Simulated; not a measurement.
# InTe (model structure) sheet: optical absorption, part 2 of 2

Wanted: the polarisability per area and the absorbance of a InTe (model structure) sheet. The cell was made here by substitution or stacking, whether or not such a phase is known.

DFT, PBE, plane-wave PAW, default files, scalar-relativistic, independent-particle optical response without local fields.

So far: The starting structure; Relaxation.

## Step 3: Ground state and bands

First the ground state: is it a metal or has it a gap?

This step: DFT, PBE, plane-wave PAW, default files, scalar-relativistic, ground state.

The cell differs from the one that the last finished run ended in (c 30.374 → 18.740 Å).

Contents of input.yaml:

```yaml
crystal:
  lattice:
    - [6.1495827009, 0.1754173433, 0.0]
    - [-4.6964772411, 3.973819342, 0.0]
    - [0.0, 0.0, 18.74]
  atoms:
    - { symbol: Te, position: [0.5964732884, 0.4035267116, 0.4000969523] }
    - { symbol: Te, position: [0.1701638616, 0.8298361384, 0.5999030477] }
    - { symbol: In, position: [0.0029116994, -0.0029116994, 0.4825186579] }
    - { symbol: In, position: [0.7637254506, 0.2362745494, 0.5174813421] }
kpoints:
  mp_grid: { grid: [7, 7, 1] }
  band_path:
    path:
      - [0.0, 0.0, 0.0]
      - [-0.28658747, -0.28658747, 0.0]
      - [0.28658747, -0.71341253, 0.0]
      - [0.5, -0.5, 0.0]
      - [0.0, 0.0, 0.0]
    npoints: 15
scf:
  occupations: { method: fermi_dirac, width: 0.05 }
  n_extra_bands: 8
hamiltonian:
  xc: pbe
  pseudopotentials: { kind: paw }
output:
  forces: true
  stress: true
  populations: true
  write_bands: true
```

Command:

```
$ dft run input.yaml --threads 4 --pin off --max-ram 8192MiB --backend cpu --events-out ev --progress --plain --runs-dir out
```

Numbers of over 12 decimals in the logs are rounded to 6 here.

Output:

```text
[...]
Crystal: 4 atoms, lattice volume = 473.394 Å³
Basis set: ecut = 420 eV, 9275 PW (Γ), exchange–correlation on 90×90×256 points (8 copies of the dense FFT grid, shifted against one another)
Bands: 37, of which v1, the nominal top of the filled ones, is band 29 counted from 1 (28 counted from 0)
Symmetry: 4 space group operations
[...]
k-points: 16 of 49
[...]
SCF iter   1: F=—  HF=-25156.790258 eV  |F-HF|=—  |Δ(HF+E_count)|=         —  Δρ=1.01e-3  dr2=6.28e-3  ethr=1.77e-3  ⟨swp⟩=8.5  Hψ=3035  notcnv=0  defer=1
[...]
SCF iter   7: F=-25156.792026 eV  HF=-25156.792026 eV  |F-HF|=4.38e-8  |Δ(HF+E_count)|=   3.70e-8  Δρ=2.46e-6  dr2=8.34e-8  ethr=1.72e-10  ⟨swp⟩=12.8  Hψ=3186  notcnv=0
SCF 1 converged in 7 iterations: F = -25156.792026 eV  dr2 = 8.34e-8
[...]
NSCF: frozen V_eff on 61 k-points
SCF converged after 7 iterations
Free energy (F): -25156.792026 eV
[...]
Internal energy: -25156.792025 eV  (E = F + TS)
E sigma→0 (E₀):  -25156.792025 eV
Entropy (-TS):   -0.000001 eV (-0.000 meV/atom)
Fermi energy:    -0.933647 eV
[...]
--- Forces (eV/Å), atoms counted from 1 ---
  atom   1  Te    -0.00530186     0.00185677    -0.00789927
  atom   2  Te     0.00530186    -0.00185677     0.00789927
  atom   3  In    -0.00969879     0.00339662    -0.00702410
  atom   4  In     0.00969879    -0.00339662     0.00702410
  max |Σ_I F_I| component: 1.73e-18 eV/Å
--- Stress (GPa, compression-positive) ---
       -0.003559      -0.006406       0.008881
       -0.006406      -0.019607      -0.003110
        0.008881      -0.003110       0.011502
  P = ⅓ Tr σ = -0.0039 GPa (-0.039 kbar)
--- Band table (eV; the first three rows and the last of 16) ---
  k-point 0: bands = [... 25 lower, -2.8939, -2.6360, -2.4919, -2.1890, -0.3088, 0.3548, 1.5112, 2.1228, ... 4 higher]
  k-point 1: bands = [... 25 lower, -3.3950, -2.7621, -2.5984, -2.4817, 0.0956, 0.7583, 1.4661, 2.1248, ... 4 higher]
  k-point 2: bands = [... 25 lower, -3.4718, -3.1359, -2.7750, -2.6230, 0.2691, 0.7727, 1.6888, 2.4966, ... 4 higher]
  k-point 15: bands = [... 25 lower, -3.0929, -2.4300, -2.1081, -1.5527, 0.1018, 0.7231, 1.9688, 2.7163, ... 4 higher]
--- Löwdin populations: 4 sites ---
  site symbol       q [e]
     0     Te     16.0518
     1     Te     16.0518
     2     In     12.8832
     3     In     12.8832
  spilling = 0.002241 (of n_electrons = 58.000000)
```

It took 6.7 s on 4 threads of Intel Xeon 6975P-C (Granite Rapids), shared host; peak memory 1.2 GiB; 25 s of CPU time.

Numbers from this step:

```
free energy                  : -25156.7920 eV
Fermi energy                 : -0.9336 eV
gap by band count            : 1.185 eV
electrons                    : 58
symmetry operations          : 4
gap on the path              : 1.153 eV
least direct gap on the path : 1.548 eV
```

There is a gap, 1.15 eV on the path, so no carriers' term is needed. The cell is left with forces up to 0.01 eV/Å after its relaxation.

The electronic bands at the labelled points (eV, zero at the Fermi level; v1 is the highest filled band, c1 the lowest empty one):

```csv
point,v4,v3,v2,v1,c1,c2,c3,c4
Γ,-1.96,-1.70,-1.56,-1.25,0.62,1.29,2.44,3.06
0.47 of the way,-2.61,-2.25,-2.07,-1.68,1.15,1.80,2.23,3.55
X,-2.60,-2.16,-2.00,-1.34,1.00,2.29,2.78,2.87
0.53 of the way,-2.73,-2.35,-2.15,-1.55,1.04,2.00,2.94,3.05
A1,-2.60,-2.16,-2.00,-1.34,1.00,2.29,2.78,2.87
0.47 of the way,-2.78,-1.99,-1.54,-0.70,1.63,2.62,2.85,3.08
Y,-2.17,-1.49,-1.17,-0.57,1.28,1.43,3.17,3.44
0.53 of the way,-2.06,-1.53,-1.25,-1.21,0.59,1.86,2.25,3.33
Γ,-1.96,-1.70,-1.56,-1.25,0.62,1.29,2.44,3.06
```

## Step 4: Spectrum

The spectrum is a sum over vertical transitions between filled and empty bands at the fixed density, so many empty bands are needed.

This step: DFT, PBE, plane-wave PAW, default files, scalar-relativistic, independent-particle optical response without local fields.

input.yaml, the sections that differ from step 3:

```yaml
kpoints:
  mp_grid: { grid: [7, 7, 1] }
scf:
  occupations: { method: fixed }
output:
  optics:
    e_range: [0, 15]
    de: 0.05
    sigma: 0.1
    nscf_kmesh: { grid: [12, 12, 1] }
    bands: { spectra_wanted_up_to: 15 }
# crystal, hamiltonian: as in step 3
```

Output:

```text
[...]
Crystal: 4 atoms, lattice volume = 473.394 Å³
Basis set: ecut = 420 eV, 9275 PW (Γ)
Bands: 35, of which v1, the nominal top of the filled ones, is band 29 counted from 1 (28 counted from 0)
Symmetry: 4 space group operations
[...]
k-points: 16 of 49
[...]
SCF iter   1: F=—  HF=-25156.789961 eV  |F-HF|=—  |Δ(HF+E_count)|=         —  Δρ=9.96e-4  dr2=6.00e-3  ethr=1.77e-3  ⟨swp⟩=6.0  Hψ=2136  notcnv=0  defer=59
[...]
SCF iter  10: F=-25156.792040 eV  HF=-25156.792040 eV  |F-HF|=2.18e-11  |Δ(HF+E_count)|=  7.64e-11  Δρ=3.23e-8  dr2=4.99e-12  ethr=1.00e-12  ⟨swp⟩=15.6  Hψ=2565  notcnv=0
SCF 1 converged in 10 iterations: F = -25156.792040 eV  dr2 = 4.99e-12
[...]
output.optics: what the bands over the 123 summed would add to eps1, eps2 and the energy-loss function is held between a lower and an upper bound (7 Lanczos steps). eps1, eps2 and their loss function (loss_summed_bands) are given on every row as the summed bands alone make them. Along an axis, on a row where the two bounds hold the loss function to about 1 % of the greater of itself and 0.5 % of |1/eps|, its cell (loss_completed) is given, with the completed eps1 and eps2 that it is formed of (a cell that is left empty reads nan in the table and null in the record). The two bounds hold it so along every axis on all 301 rows up to 15.000 eV. [rest of the remark cut]
SCF converged after 10 iterations
Free energy (F): -25156.792040 eV
[...]
Internal energy: -25156.792040 eV  (E = F + TS)
E sigma→0 (E₀):  -25156.792040 eV
Fermi energy:    -1.523175 eV
[...]
--- Band table (eV; the first three rows and the last of 16) ---
  k-point 0: bands = [... 25 lower, -2.8938, -2.6359, -2.4918, -2.1889, -0.3087, 0.3549, 1.5114, 2.1230, ... 2 higher]
  k-point 1: bands = [... 25 lower, -3.3949, -2.7620, -2.5983, -2.4817, 0.0957, 0.7584, 1.4663, 2.1250, ... 2 higher]
  k-point 2: bands = [... 25 lower, -3.4717, -3.1358, -2.7749, -2.6229, 0.2692, 0.7728, 1.6889, 2.4968, ... 2 higher]
  k-point 15: bands = [... 25 lower, -3.0927, -2.4300, -2.1080, -1.5526, 0.1019, 0.7232, 1.9689, 2.7165, ... 2 higher]
```

Wall time 69 s (4 threads); peak memory 3.1 GiB.

Read-outs, printed or worked out from the files:

```
static polarisability along x                         : 4.725 Å
onset (0.5 % absorbance, or the direct gap if higher) : 1.558 eV
strongest absorbance peak                             : 2.333 eV
peak absorbance                                       : 16.04 %
least direct gap on the mesh                          : 1.558 eV
bands summed                                          : 123
spectra valid up to                                   : 20.34 eV
program's estimate of the k-sum error in Im epsilon   : 0.16 %
electrons in the f-sum                                : 27.96
```

The absorbance of the free sheet has structure finer than the step of the table below, so its rows give means over 0.25 eV, whole bins alone (the curve runs from 0 to 15 eV). Peaks (eV: height): E ∥ x 2.350: 15.9, 3.550: 10.1, 4.400: 14.5, 5.000: 12.9, 6.250: 8.91; E ∥ y 2.650: 10.7, 4.000: 19.5, 5.400: 12.4, 6.300: 10.6.

Table of absorbance of the free sheet by photon energy; means over each step:

```
photon energy (eV)  E ∥ x (%)  E ∥ y (%)
              1.00          0          0
              1.25    0.00558     6.9e-4
              1.50       1.41      0.182
              1.75       4.29       1.09
              2.00       5.05       2.04
              2.25       11.9       3.45
              2.50       11.5       6.34
              2.75       7.41       9.55
              3.00       5.33       8.76
              3.25       6.03       11.7
              3.50       9.25       15.1
              3.75       8.87       16.0
              4.00       8.87       18.8
              4.25       11.5       16.6
              4.50       13.3       13.3
              4.75       11.4       9.36
              5.00       12.3       8.37
              5.25       10.6       10.8
              5.50       10.2       10.2
              5.75       7.91       7.35
              6.00       6.85       6.85
              6.25       8.38       9.56
              6.50       7.07       7.38
              6.75       6.91       5.93
              7.00       7.38       5.52
              7.25       7.08       5.17
              7.50       5.53       5.54
              7.75       5.45       5.55
              8.00       5.04       5.51
              8.25       5.01       4.84
              8.50       5.01       4.24
              8.75       4.86       3.31
              9.00       5.41       3.08
              9.25       4.19       3.23
              9.50       3.41       2.98
              9.75       3.30       2.55
             10.00       2.77       2.12
             10.25       2.46       1.94
             10.50       2.41       1.79
             10.75       2.48       1.77
             11.00       2.45       1.95
             11.25       2.80       1.85
             11.50       2.79       2.05
             11.75       2.76       2.82
             12.00       2.47       2.21
             12.25       2.64       1.91
             12.50       2.54       1.72
             12.75       1.71       1.55
             13.00       1.53       1.33
             13.25       1.66       1.42
             13.50       1.72       1.51
             13.75       1.59       1.41
             14.00       1.31       1.40
             14.25       1.28       1.29
             14.50       1.18       1.13
             14.75       1.14       1.01
```

The Im polarisability per area has structure finer than the step of the table below, so its rows give means over 0.5 eV, whole bins alone (the curve runs from 0 to 15 eV). Peaks (eV: height): E ∥ x 2.35: 12.8, 3.55: 4.97, 4.40: 6.11; E ∥ y 2.65: 7.17, 4.00: 9.65, 5.40: 4.15.

Im polarisability per area against photon energy; means over each step:

| photon energy (eV) | E ∥ x (Å) | E ∥ y (Å) |
| --- | --- | --- |
| 1.0 | 0 | 0 |
| 1.5 | 1.71 | 0.251 |
| 2.0 | 4.87 | 1.67 |
| 2.5 | 8.52 | 4.54 |
| 3.0 | 3.14 | 5.40 |
| 3.5 | 4.23 | 7.78 |
| 4.0 | 3.87 | 8.62 |
| 4.5 | 5.23 | 5.43 |
| 5.0 | 4.18 | 3.01 |
| 5.5 | 3.17 | 3.18 |
| 6.0 | 2.06 | 2.10 |
| 6.5 | 1.91 | 2.04 |
| 7.0 | 1.79 | 1.34 |
| 7.5 | 1.29 | 1.22 |
| 8.0 | 1.07 | 1.13 |
| 8.5 | 0.975 | 0.803 |
| 9.0 | 0.931 | 0.561 |
| 9.5 | 0.599 | 0.509 |
| 10.0 | 0.457 | 0.347 |
| 10.5 | 0.373 | 0.275 |
| 11.0 | 0.369 | 0.274 |
| 11.5 | 0.396 | 0.306 |
| 12.0 | 0.343 | 0.307 |
| 12.5 | 0.311 | 0.223 |
| 13.0 | 0.192 | 0.170 |
| 13.5 | 0.201 | 0.175 |
| 14.0 | 0.154 | 0.157 |
| 14.5 | 0.131 | 0.126 |

The Re polarisability per area by photon energy:

```csv
photon energy (eV),E ∥ x (Å),E ∥ y (Å)
0.0,4.72,4.22
0.5,4.89,4.32
1.0,5.56,4.67
1.5,8.87,5.75
2.0,7.03,6.27
2.5,-0.188,8.30
3.0,0.847,5.04
3.5,2.23,3.79
4.0,0.841,0.294
4.5,-0.549,-3.01
5.0,-1.09,-1.38
5.5,-1.85,-2.83
6.0,-1.22,-1.48
6.5,-1.48,-2.44
7.0,-1.22,-1.65
7.5,-1.41,-1.27
8.0,-1.13,-1.29
8.5,-1.01,-1.35
9.0,-0.967,-1.05
9.5,-1.01,-1.03
10.0,-0.896,-0.877
10.5,-0.686,-0.727
11.0,-0.592,-0.615
11.5,-0.576,-0.491
12.0,-0.562,-0.600
12.5,-0.595,-0.538
13.0,-0.485,-0.462
13.5,-0.446,-0.414
14.0,-0.414,-0.381
14.5,-0.361,-0.356
15.0,-0.313,-0.304
```

## Step 5: Static response with local fields

A static field by perturbation theory: the induced potential is included, and the Born charges come with it.

This step: DFT, PBE, plane-wave PAW, default files, scalar-relativistic, static field response by perturbation theory with local fields.

input.yaml, the sections that differ from step 4:

```yaml
crystal:
  lattice:
    - [6.1495827009, 0.1754173433, 0.0]
    - [-4.6964772411, 3.973819342, 0.0]
    - [0.0, 0.0, 18.74]
  atoms:
    - { symbol: Te, position: [0.5964732884, 0.4035267116, 0.4000969523] }
    - { symbol: Te, position: [0.1701638616, 0.8298361384, 0.5999030477] }
    - { symbol: In, position: [0.0029116994, -0.0029116994, 0.4825186579] }
    - { symbol: In, position: [0.7637254506, 0.2362745494, 0.5174813421] }
  periodic: [true, true, false]
dielectric: {}
# kpoints, scf, hamiltonian: as in step 4
# output: removed
```

Output:

```text
[...]
Warning: crystal.symmetry: narrowed to the stabiliser of the run's FFT grids — unitary ops 4 → 2. A dielectric: run reduces its k-points by its symmetry operations and, unless it solves one direction alone, fills in the field directions that it does not solve by them, which is exact only for operations that map its FFT grids onto themselves: under any other, a row that it fills in would bear another direction's share of the grids' error, or an atom's Born charges a like atom's. Excluded: 2 operations. The run can therefore solve more perturbations, solve them on more k-points, or both, and cost more. [rest of the remark cut]
[...]
Crystal: 4 atoms, lattice volume = 790.390 Å³
Basis set: ecut = 420 eV, 15517 PW (Γ), exchange–correlation on 90×90×432 points (8 copies of the dense FFT grid, shifted against one another)
Bands: 35, of which v1, the nominal top of the filled ones, is band 29 counted from 1 (28 counted from 0)
Symmetry: 4 space group operations
k-points: 25 of 49 (irreducible under 1 space group operation, time reversal used)
[...]
SCF iter   1: F=—  HF=-25156.791223 eV  |F-HF|=—  |Δ(HF+E_count)|=         —  Δρ=7.67e-4  dr2=5.97e-3  ethr=1.77e-3  ⟨swp⟩=7.2  Hψ=3626  notcnv=0  defer=97
[...]
SCF iter   9: F=-25156.792022 eV  HF=-25156.792022 eV  |F-HF|=2.66e-10  |Δ(HF+E_count)|=   9.89e-9  Δρ=8.82e-8  dr2=8.11e-11  ethr=1.00e-12  ⟨swp⟩=22.6  Hψ=6256  notcnv=0
SCF 1 converged in 9 iterations: F = -25156.792022 eV  dr2 = 8.11e-11
[...]
DFPT response loops at Γ: preconditioner auto → none (the input reference at scf.mixing.eps_inf says where Resta's filter doesn't serve); β = 0.50; Broyden in place of MSR1
── the response to a field inside a basis, on 10×10×1 k-points: an SCF that follows is theirs, and a resumed run solves both again ──
Bands: 30, of which v1, the nominal top of the filled ones, is band 29 counted from 1 (28 counted from 0)
k-points: 30 of 100 (irreducible under 2 space group operations, time reversal used)
[...]
Eigensolver: Dense (30 Hₖ)
SCF iter   1: F=—  HF=-25156.768261 eV  |F-HF|=—  |Δ(HF+E_count)|=         —  Δρ=3.91e-5  dr2=5.49e-6  ethr=1.00e-1
[...]
SCF iter   4: F=-25156.768268 eV  HF=-25156.768268 eV  |F-HF|=1.30e-8  |Δ(HF+E_count)|=   2.05e-8  Δρ=1.04e-6  dr2=2.44e-8  ethr=5.26e-10
SCF 1 converged in 4 iterations: F = -25156.768268 eV  dr2 = 2.44e-8
[...]
SCF converged after 9 iterations
Free energy (F): -25156.792022 eV
[...]
Internal energy: -25156.792022 eV  (E = F + TS)
E sigma→0 (E₀):  -25156.792022 eV
Fermi energy:    -5.080111 eV
[...]
--- Band table (eV; the first three rows and the last of 25) ---
  k-point 0: bands = [... 25 lower, -6.4507, -6.1929, -6.0488, -5.7458, -3.8657, -3.2020, -2.0453, -1.4340 (-1.4340°), ... 2 higher]
  k-point 1: bands = [... 25 lower, -6.9518, -6.3189, -6.1552, -6.0386, -3.4612, -2.7986, -2.0906, -1.4309 (-1.4309°), ... 2 higher]
  k-point 2: bands = [... 25 lower, -7.0286, -6.6928, -6.3318, -6.1798, -3.2877, -2.7841, -1.8680, -1.0604 (-1.0604°), ... 2 higher]
  k-point 24: bands = [... 25 lower, -7.1408, -6.6294, -6.1404, -5.7817, -3.1725, -2.5749, -1.4882, -1.1518, ... 2 higher]
  ° read free of the cell's end (the report's vacuum.weakly_bound_levels)
--- Dielectric response (ions clamped): 3 representative field directions + reference, inside a basis on a mesh of 100 k-points (Σ response iterations 21) ---
  ε∞ (high-frequency dielectric tensor):
        2.693102    -0.063064    -0.007924
       -0.063064     2.535113     0.002775
       -0.007924     0.002775     1.178936
  α∞ (the layer's polarisability for a field applied outside it; Å, Gaussian; ε∞ is over the cell's 31.289 Å):
        4.215618    -0.157022    -0.019731
       -0.157022     3.822244     0.006910
       -0.019731     0.006910     0.445529
  Born effective charges Z* (e; rows j = field, columns β = displacement):
    site 0:
        -2.63958    0.04728   -0.17097
         0.04728   -2.52113    0.05988
        -0.01679    0.00588   -0.18100
    site 1:
        -2.63958    0.04728   -0.17097
         0.04728   -2.52113    0.05988
        -0.01679    0.00588   -0.18100
    site 2:
         2.63958   -0.04728    0.17097
        -0.04728    2.52113   -0.05988
         0.01679   -0.00588    0.18100
    site 3:
         2.63958   -0.04728    0.17097
        -0.04728    2.52113   -0.05988
         0.01679   -0.00588    0.18100
  Z* charge neutrality: 1.208e-2 e pre-enforcement
  solved inside a basis spanned on kpoints, on 10×10×1 k-points, its susceptibility summed on 12×12×2: ε∞ is read to err by 1.2e-2, Z* by 2.5e-2 e (field_mesh: kpoints solves on kpoints); Z* is corrected for what the basis lacks
```

Run time: 1.9 min. Hardware: 4 threads; peak memory 3.9 GiB.

This step gave:

```
static polarisability along x : 4.216 Å
```

Polarisability per area with local fields (Å):

```
 4.22 -0.16 -0.02
-0.16  3.82  0.01
-0.02  0.01  0.45
```

Diagonal elements. Born, by row:

```
atom  Z*xx (e)  Z*yy (e)  Z*zz (e)
 Te1     -2.64    -2.521    -0.181
 Te2     -2.64    -2.521    -0.181
 In3      2.64     2.521     0.181
 In4      2.64     2.521     0.181
```

The principal values of the polarisability per area with local fields are 0.45, 3.77 and 4.27 Å.

## Step 6: Summary of results

```yaml
gap_on_the_path: 1.15 eV
least_direct_gap_on_the_path: 1.55 eV
static_polarisability_along_x: 4.72 Å
onset_0p5_absorbance_or_the_direct_gap_if_higher: 1.56 eV
strongest_absorbance_peak: 2.33 eV
peak_absorbance: 16.0 %
static_polarisability_along_x_static_response_with_local_fields: 4.22 Å
```

What this shows: At this level (PBE, independent particles) the InTe sheet has a static in-plane polarisability of 4.72 Å (4.22 Å with local fields) and absorbs 12.8 % of green light at normal incidence (E ∥ x). The gap is indirect (1.15 eV), so absorption without phonons can begin only at the direct gap of 1.55 eV. Lines 0.1 eV wide carry a tail of absorption under the direct gap, past the threshold already at 1.46 eV. In the base run the highest peak of the absorbance is 16.0 % of normally incident light, at 2.33 eV (E ∥ x, up to 15 eV). With local fields and the functional's kernel the static response is 4.22 against 4.72 for independent particles (-11 %). In the base spectrum excitons and phonon-assisted transitions are missing, and so are local fields; PBE gaps are as a rule too small, which pulls the onset down and the polarisability up. In the base run ε includes the program's bounded estimate of what the bands above those summed add. Spin-orbit coupling is left out although heavy atoms are present. In the base run the cell is 18.7 Å high, and the in-plane polarisability is (ε − 1) times that height over 4π; a run in another cell uses its own height.

[Logs are printed without paths, hosts, clocks, repeated set-up lines and the standing remarks that a program may print on its own settings, such as how far it seeks lower states.]

[Hosts, paths, dates, database ids (printed as entryN), source tags and the programs' standing remarks are cut or masked in the printed files.]
